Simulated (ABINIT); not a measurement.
# Quasiparticle gap of BiOBr (P4/nmm) in ABINIT, part 2 of 2

Aim: the G0W0 gap of BiOBr (P4/nmm) on PBEsol with spin-orbit coupling, step by step.

ABINIT 10.8.3; PBEsol and many-body steps on it, plane waves. Known limits of the many-body steps: not at the basis limit; screening head approximate; coarse k mesh.

So far. Step 2 (Ground state): The gap is indirect, with the least direct gap 0.002 eV higher. Step 3 (Empty states on the mesh, 4×4×2 mesh, 244 bands): On this mesh the gap is 1.900 eV.

The database entry behind the starting cell differs from later determinations by our own check (0.1 to 0.3 % short, probably kX units), so it need not match the best structure at ambient conditions.

## (4) Screening, 4×4×2 mesh, 222 bands, screening to 95.2 eV

The RPA dielectric matrix is built and inverted for each q.

This step: RPA screening on PBEsol with spin-orbit coupling, plane waves, norm-conserving pseudopotentials.

run.abi reads:

```
acell 3*1.0 Angstrom
rprim 
  3.916000000000 0.000000000000 0.000000000000
  0.000000000000 3.916000000000 0.000000000000
  0.000000000000 0.000000000000 8.077000000000
ntypat 3
znucl 83 35 8
natom 6
typat 1 1 2 2 3 3
xred 
  0.000000000000 0.500000000000 0.154000000000
  0.500000000000 0.000000000000 0.846000000000
  0.000000000000 0.500000000000 0.653000000000
  0.500000000000 0.000000000000 0.347000000000
  0.000000000000 0.000000000000 0.000000000000
  0.500000000000 0.500000000000 0.000000000000
pp_dirpath "pseudos"
pseudos "Bi.upf, Br.upf, O.upf"
ecut 42
nspinor 2
ngkpt 4 4 2
nshiftk 1
shiftk 0 0 0
kptopt 1
chksymbreak 0
istwfk *1
occopt 1
irdwfk 1
optdriver 3
nband 222
ecuteps 3.5
inclvkb 0
awtr 1
symchi 1
indata_prefix "in"
outdata_prefix "out"
tmpdata_prefix "tmp"
gwmem 10
```

Started as:

```console
$ OMP_NUM_THREADS=1 mpirun -n 4 abinit run.abi > log
```

Numbers of over 12 decimals in the logs are rounded to 6 here.

Output:

```text
.Version 10.8.3 of ABINIT. v10.8.2 released Aug 2026.

 Symmetries : space group P4/n m m (#129); Bravais tP (primitive tetrag.)
[... echo of the input left out ...]
== DATASET  1 ==================================================================
-   mpi_nproc: 4, omp_nthreads: 1 (-1 if OMP is not activated)

--- !DatasetInfo
iteration_state: {dtset: 1, }
dimensions: {natom: 6, nkpt: 12, mband: 222, nsppol: 1, nspinor: 2, nspden: 1, mpw: 10904, }
cutoff_energies: {ecut:  42.0, pawecutdg:  -1.0, }
electrons: {nelect:   9.20000000E+01, charge:   0.00000000E+00, occopt:   1.00000000E+00, tsmear:   1.00000000E-02, }

 SCREENING: Calculation of the susceptibility and dielectric matrices

 Based on a program developped by R.W. Godby, V. Olevano, G. Onida, and L. Reining.
 Incorporated in ABINIT by V. Olevano, G.-M. Rignanese, and M. Torrent.
.Using double precision arithmetic ; gwpc =  8

[... cell and pseudopotentials left out ...]
--------------------------------------------------------------------------------

 ==== K-mesh for the wavefunctions ====
 Number of points in the irreducible wedge :    12
[... list of points left out ...]
 Together with 16 symmetry operations and time-reversal symmetry
 yields    32 points in the full Brillouin Zone.

 ==== Q-mesh for the screening function ====
 Number of points in the irreducible wedge :    12
[... list of points left out ...]
 Together with 16 symmetry operations and time-reversal symmetry
 yields    32 points in the full Brillouin Zone.

 setmesh: FFT mesh size selected  =    30x   30x   60
          total number of points  =        54000

 vcoul_init : cutoff-mode = AUXILIARY_FUNCTION
 q-points for optical limit:   1
     1)      0.000010    0.000020    0.000030

- screening: taking advantage of time-reversal symmetry
- Maximum band index for partially occupied states nbvw = 92
- Remaining bands to be divided among processors   nbcw = 130
- Number of bands treated by each node ~32

 Number of electrons calculated from density =   92.0000; Expected =   92.0000
 average of density, n =  0.110067
 r_s =    1.2944
 omega_plasma =   32.0025 [eV]

 calculating chi0 at frequencies [eV] :
  1    0.000000E+00    0.000000E+00
  2    0.000000E+00    3.200247E+01

--------------------------------------------------------------------------------
  q-point number  1        q = ( 0.000000, 0.000000, 0.000000) [r.l.u.]
--------------------------------------------------------------------------------
[... chi0 elements left out ...]
 For q-point:  0.000010 0.000020 0.000030
  dielectric constant =   8.0855
  dielectric constant without local fields =   9.1469

  Average fulfillment of the sum rule on Im[epsilon] for q-point    1 :     39.93  [%]
[... wings left out ...]
  q-point number  2        q = ( 0.250000, 0.000000, 0.000000) [r.l.u.]
--------------------------------------------------------------------------------
[... chi0 elements left out ...]
  Average fulfillment of the sum rule on Im[epsilon] for q-point    2 :     47.05  [%]

 [... 10 further q-points ...]
```

Wall time 47 min (4 MPI ranks of Arm Neoverse V1, shared host); peak memory 2.4 GiB.

Numbers from this step:

| Quantity | Value |
| --- | --- |
| ε∞ with local fields, on this mesh, along the program's q direction | 8.085 |
| the same without local fields | 9.147 |
| plasma frequency | 32.00 eV |
| plane waves in the screening matrix | 249 |

Local fields lower ε∞ by 12 %. On a Γ-centred mesh this coarse the value itself is usually too large, while a short band sum pulls it down.

## (5) Self-energy, 4×4×2 mesh, 222 bands, screening to 95.2 eV

The self-energy is evaluated for the states that the input lists, and the levels follow from it, in one-shot runs by the linearised quasiparticle equation.

This step: G0W0 on PBEsol with spin-orbit coupling, plane waves, norm-conserving pseudopotentials.

run.abi, as its differences from that of step 4:

```diff
@@ -28,8 +28,19 @@
 irdwfk 1
-optdriver 3
+optdriver 4
 nband 222
+gwcalctyp 0
+ecutsigx 42
+symsigma 0
+nkptgw 3
+kptgw 
+  0.5000000000 0.0000000000 0.5000000000
+  0.0000000000 0.0000000000 0.5000000000
+  0.0000000000 0.0000000000 0.0000000000
+bdgw 
+  89 96
+  89 96
+  89 96
 ecuteps 3.5
-inclvkb 0
-awtr 1
-symchi 1
+irdscr 1
+ppmodel 1
 indata_prefix "in"
```

Output:

```text
.Version 10.8.3 of ABINIT. v10.8.2 released Aug 2026.

 Symmetries : space group P4/n m m (#129); Bravais tP (primitive tetrag.)
[... echo of the input left out ...]
== DATASET  1 ==================================================================
-   mpi_nproc: 4, omp_nthreads: 1 (-1 if OMP is not activated)

--- !DatasetInfo
iteration_state: {dtset: 1, }
dimensions: {natom: 6, nkpt: 12, mband: 222, nsppol: 1, nspinor: 2, nspden: 1, mpw: 10904, }
cutoff_energies: {ecut:  42.0, pawecutdg:  -1.0, }
electrons: {nelect:   9.20000000E+01, charge:   0.00000000E+00, occopt:   1.00000000E+00, tsmear:   1.00000000E-02, }

 SIGMA: Calculation of the GW corrections

 Based on a program developped by R.W. Godby, V. Olevano, G. Onida, and L. Reining.
 Incorporated in ABINIT by V. Olevano, G.-M. Rignanese, and M. Torrent.
.Using double precision arithmetic ; gwpc =  8

[... cell and pseudopotentials left out ...]
--------------------------------------------------------------------------------

 ==== K-mesh for the wavefunctions ====
 Number of points in the irreducible wedge :    12
[... list of points left out ...]
 Together with 16 symmetry operations and time-reversal symmetry
 yields    32 points in the full Brillouin Zone.

 ==== Q-mesh for screening function ====
 Number of points in the irreducible wedge :    12
[... list of points left out ...]
 Together with 16 symmetry operations and time-reversal symmetry
 yields    32 points in the full Brillouin Zone.

 vcoul_init : cutoff-mode = AUXILIARY_FUNCTION
 q-points for optical limit:   1
     1)      0.000010    0.000020    0.000030
 setmesh: FFT mesh size selected  =    48x   48x   96
          total number of points  =       221184

 Number of electrons calculated from density =   92.0000; Expected =   92.0000
 average of density, n =  0.110067
 r_s =    1.2944
 omega_plasma =   32.0025 [eV]

 === KS Band Gaps ===
  >>>> For spin  1
   Minimum direct gap =   1.9021 [eV], located at k-point      :   0.0000  0.0000  0.5000
   Fundamental gap    =   1.9003 [eV], Top of valence bands at :   0.5000  0.0000  0.5000
                                       Bottom of conduction at :   0.0000  0.0000  0.5000
 SIGMA fundamental parameters:
 PLASMON POLE MODEL  1
 number of plane-waves for SigmaX                10817
 number of plane-waves for SigmaC and W            249
 number of plane-waves for wavefunctions         10817
 number of bands                                   222
 number of independent spin polarizations            1
 number of spinorial components                      2
 number of k-points in IBZ                          12
 number of q-points in IBZ                          12
 number of symmetry operations                      16
 number of k-points in BZ                           32
 number of q-points in BZ                           32
 number of frequencies for dSigma/dE                 9
 frequency step for dSigma/dE [eV]                0.25
 number of omega for Sigma on real axis              0
 max omega for Sigma on real axis  [eV]           0.00
 zcut for avoiding poles [eV]                     0.10

 EPSILON^-1 parameters (SCR file):
 dimension of the eps^-1 matrix on file            249
 dimension of the eps^-1 matrix used               249
 number of plane-waves for wavefunctions         10817
 number of bands                                   222
 number of q-points in IBZ                          12
 number of frequencies                               2
 number of real frequencies                          1
 number of imag frequencies                          1

 matrix elements of self-energy operator (all in [eV])

 Perturbative Calculation

--- !SelfEnergy_ee
iteration_state: {dtset: 1, }
kpoint     : [   0.500,    0.000,    0.500, ]
spin       : 1
KS_gap     :    3.401
QP_gap     :    5.111
Delta_QP_KS:    1.710
data: !SigmaeeData |
     Band     E0 <VxcDFT>   SigX SigC(E0)      Z dSigC/dE  Sig(E)    E-E0       E
       89   5.260 -16.341 -20.279   3.245   0.798  -0.252 -16.895  -0.554   4.706
       90   5.260 -16.341 -20.279   3.245   0.798  -0.252 -16.895  -0.554   4.706
       91   5.260 -16.341 -20.279   3.245   0.798  -0.252 -16.895  -0.554   4.706
       92   5.260 -16.341 -20.279   3.244   0.798  -0.252 -16.895  -0.554   4.706
       93   8.661 -15.230 -11.417  -2.389   0.812  -0.232 -14.074   1.156   9.817
       94   8.661 -15.230 -11.417  -2.389   0.812  -0.232 -14.074   1.156   9.817
       95   8.661 -15.230 -11.417  -2.389   0.812  -0.232 -14.074   1.156   9.817
       96   8.661 -15.230 -11.417  -2.389   0.812  -0.232 -14.074   1.156   9.817

--- !SelfEnergy_ee
iteration_state: {dtset: 1, }
kpoint     : [   0.000,    0.000,    0.500, ]
spin       : 1
KS_gap     :    1.902
QP_gap     :    3.744
Delta_QP_KS:    1.842
data: !SigmaeeData |
     Band     E0 <VxcDFT>   SigX SigC(E0)      Z dSigC/dE  Sig(E)    E-E0       E
       89   5.017 -15.120 -19.701   3.310   0.803  -0.246 -16.141  -1.020   3.997
       90   5.017 -15.120 -19.701   3.310   0.803  -0.246 -16.141  -1.020   3.997
[...]
--- !SelfEnergy_ee
iteration_state: {dtset: 1, }
kpoint     : [   0.000,    0.000,    0.000, ]
spin       : 1
KS_gap     :    2.549
QP_gap     :    4.425
Delta_QP_KS:    1.875
data: !SigmaeeData |
     Band     E0 <VxcDFT>   SigX SigC(E0)      Z dSigC/dE  Sig(E)    E-E0       E
[...]
92   4.777 -14.341 -18.421   2.928   0.809  -0.236 -15.273  -0.932   3.845
       93   7.327 -13.598  -9.834  -2.624   0.827  -0.209 -12.655   0.943   8.270
       94   7.327 -13.598  -9.834  -2.624   0.827  -0.209 -12.655   0.943   8.270
       95   7.821 -14.602 -11.475  -2.108   0.820  -0.219 -13.766   0.836   8.657
       96   7.821 -14.602 -11.475  -2.108   0.820  -0.219 -13.766   0.836   8.657

== END DATASET(S) ==============================================================
================================================================================

 -outvars: echo values of variables after computation  --------
           etotal      0.0000000000E+00
            nband         222
             nkpt          12
          spgroup         129
 [... the other variables as echoed above ...]

 Calculation completed.
```

Wall time 8.5 min (4 MPI ranks); peak memory 2 GiB.

Numbers from this step:

| Quantity | Value |
| --- | --- |
| G0W0 gap on the points computed | 3.298 eV |
| starting gap on the mesh | 1.900 eV |
| k of the valence top | 0.5, 0, 0.5 |
| k of the conduction bottom | 0, 0, 0.5 |
| Z at the valence top | 0.798 |
| Z at the conduction bottom | 0.828 |
| least direct G0W0 gap on the computed points | 3.744 eV |

The gap on the mesh goes from 1.90 eV to 3.30 eV, a correction of +1.40 eV.

Limits: finite bands, cutoff and mesh; screening head approximate; coarse k mesh. v1 is the top filled band, c1 the lowest empty one. The levels before and after the correction (eV, zero at the valence-band top of each column):

```tsv
	conduction bottom	valence top
Kohn-Sham	1.90	0.00
G0W0	3.30	0.00
```

```tsv
	level	energy (eV)
Kohn-Sham	(0.5 0 0.5) v3-v1	0.000
Kohn-Sham	(0.5 0 0.5) c1-c3	3.401
Kohn-Sham	(0 0 0.5) v3	-0.243
Kohn-Sham	(0 0 0.5) v2-v1	-0.002
Kohn-Sham	(0 0 0.5) c1-c2	1.900
Kohn-Sham	(0 0 0.5) c3	1.977
G0W0	(0.5 0 0.5) v3-v1	0.000
G0W0	(0.5 0 0.5) c1-c3	5.111
G0W0	(0 0 0.5) v3	-0.709
G0W0	(0 0 0.5) v2-v1	-0.446
G0W0	(0 0 0.5) c1-c2	3.298
G0W0	(0 0 0.5) c3	3.500
```

## (6) Where the time went

Times are wall times on 4 MPI ranks of Arm Neoverse V1, shared host, good to a factor of about two.

```tsv
step	time	share	memory (GiB)
ground state	12 min	14 %	0.88
empty states on the mesh	20 min	23 %	1.4
screening	47 min	54 %	2.4
self-energy	8.5 min	10 %	2.0
```

## (7) Results

```
PBEsol gap           : 1.90 eV, indirect (only 2 meV under the direct gap)
G0W0 gap on the mesh : 3.30 eV
GW settings          : 4×4×2 mesh, 222 bands, screening to 95.2 eV, Godby-Needs plasmon pole
known limits         : not at the basis limit; screening head approximate; coarse k mesh
```

In words: G0W0 moves the gap on the mesh from 1.90 eV to 3.30 eV (+1.40 eV), with Z of 0.80 and 0.83 at the edges. Local fields lower the RPA ε∞ on this mesh from 9.15 to 8.09; a Γ-centred mesh this coarse tends to raise both, most where the direct gap is narrow, while a short band sum lowers them. Only 3 of the mesh's irreducible points were corrected, so a valley elsewhere could overtake. The dearest step here is «screening». Bands and cutoff are finite, so the gap is not at the basis limit. The miss can reach some tenths of an eV and take either sign; the mesh is an error of its own. In the G0W0 run levels were corrected at 3 k points alone, so a gap called «on the mesh» is the least over those, and an edge elsewhere would be missed. The 4×4×2 mesh is coarse for this cell, which bears on the long-range parts of exchange and screening. The long-wavelength limit of the screening leaves out the non-local commutator, which shifts ε∞.

[Paths, hosts, dates, memory and timing lines, banners, echoed tables and standing remarks are left out of the program output.]

[Logs are printed without paths, hosts, clocks, repeated set-up lines and the standing remarks that a program may print on its own settings, such as how far it seeks lower states.]

[Runs of the session that timed out or met a known fault of the program may be left out.]

[Hosts, paths, dates, database ids (printed as entryN), source tags and the programs' standing remarks are cut or masked in the printed files.]

[G0W0 gaps are taken among the corrected bands and points alone; a level outside them can change the order at an edge.]

[Where the unnamed code stands beside ABINIT at settings called matched, ABINIT's density can come from a denser mesh and the files from another edition; pairs whose starting gaps differed by over 0.03 eV were left out, so agreement reads better than it is.]
